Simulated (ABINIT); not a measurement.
An input for ABINIT 10.8.3.22 (patched build) (Ca2H6Os (Fm-3m)):

```
acell 3*1.0 Angstrom
rprim 
  -0.000000000000 3.614821300000 3.614821300000
  3.614821300000 -0.000000000000 3.614821300000
  3.614821300000 3.614821300000 -0.000000000000
ntypat 3
znucl 20 1 76
natom 9
typat 1 1 2 2 2 2 2 2 3
xred 
  0.250000000000 0.250000000000 0.250000000000
  0.750000000000 0.750000000000 0.750000000000
  0.762819760000 0.237180240000 0.237180240000
  0.237180240000 0.762819760000 0.762819760000
  0.237180240000 0.762819760000 0.237180240000
  0.762819760000 0.237180240000 0.762819760000
  0.237180240000 0.237180240000 0.762819760000
  0.762819760000 0.762819760000 0.237180240000
  0.000000000000 0.000000000000 0.000000000000
pp_dirpath "pseudos"
pseudos "Ca.upf, H.upf, Os.upf"
ecut 33
ngkpt 2 2 2
nshiftk 1
shiftk 0 0 0
kptopt 1
chksymbreak 0
iscf -2
irdden 1
istwfk *1
nband 56
nbdbuf 4
tolwfr 1e-09
nstep 60
prtvol 0
indata_prefix "in"
outdata_prefix "out"
tmpdata_prefix "tmp"
```

```sh
abinit run.abi > log
```

Question: How long will it take on 1 MPI rank of Arm Neoverse V2, shared host, and how much memory?

It took 26 s; on shared hardware allow 13 s to 52 s. Peak host memory was 0.08 GiB.

[Paths, hosts, dates, memory and timing lines, banners, echoed tables and standing remarks are left out of the program output.]

[Logs are printed without paths, hosts, clocks, repeated set-up lines and the standing remarks that a program may print on its own settings, such as how far it seeks lower states.]

[Runs of the session that timed out or met a known fault of the program may be left out.]

[Hosts, paths, dates, database ids (printed as entryN), source tags and the programs' standing remarks are cut or masked in the printed files.]

[G0W0 gaps are taken among the corrected bands and points alone; a level outside them can change the order at an edge.]

[Where the unnamed code stands beside ABINIT at settings called matched, ABINIT's density can come from a denser mesh and the files from another edition; pairs whose starting gaps differed by over 0.03 eV were left out, so agreement reads better than it is.]
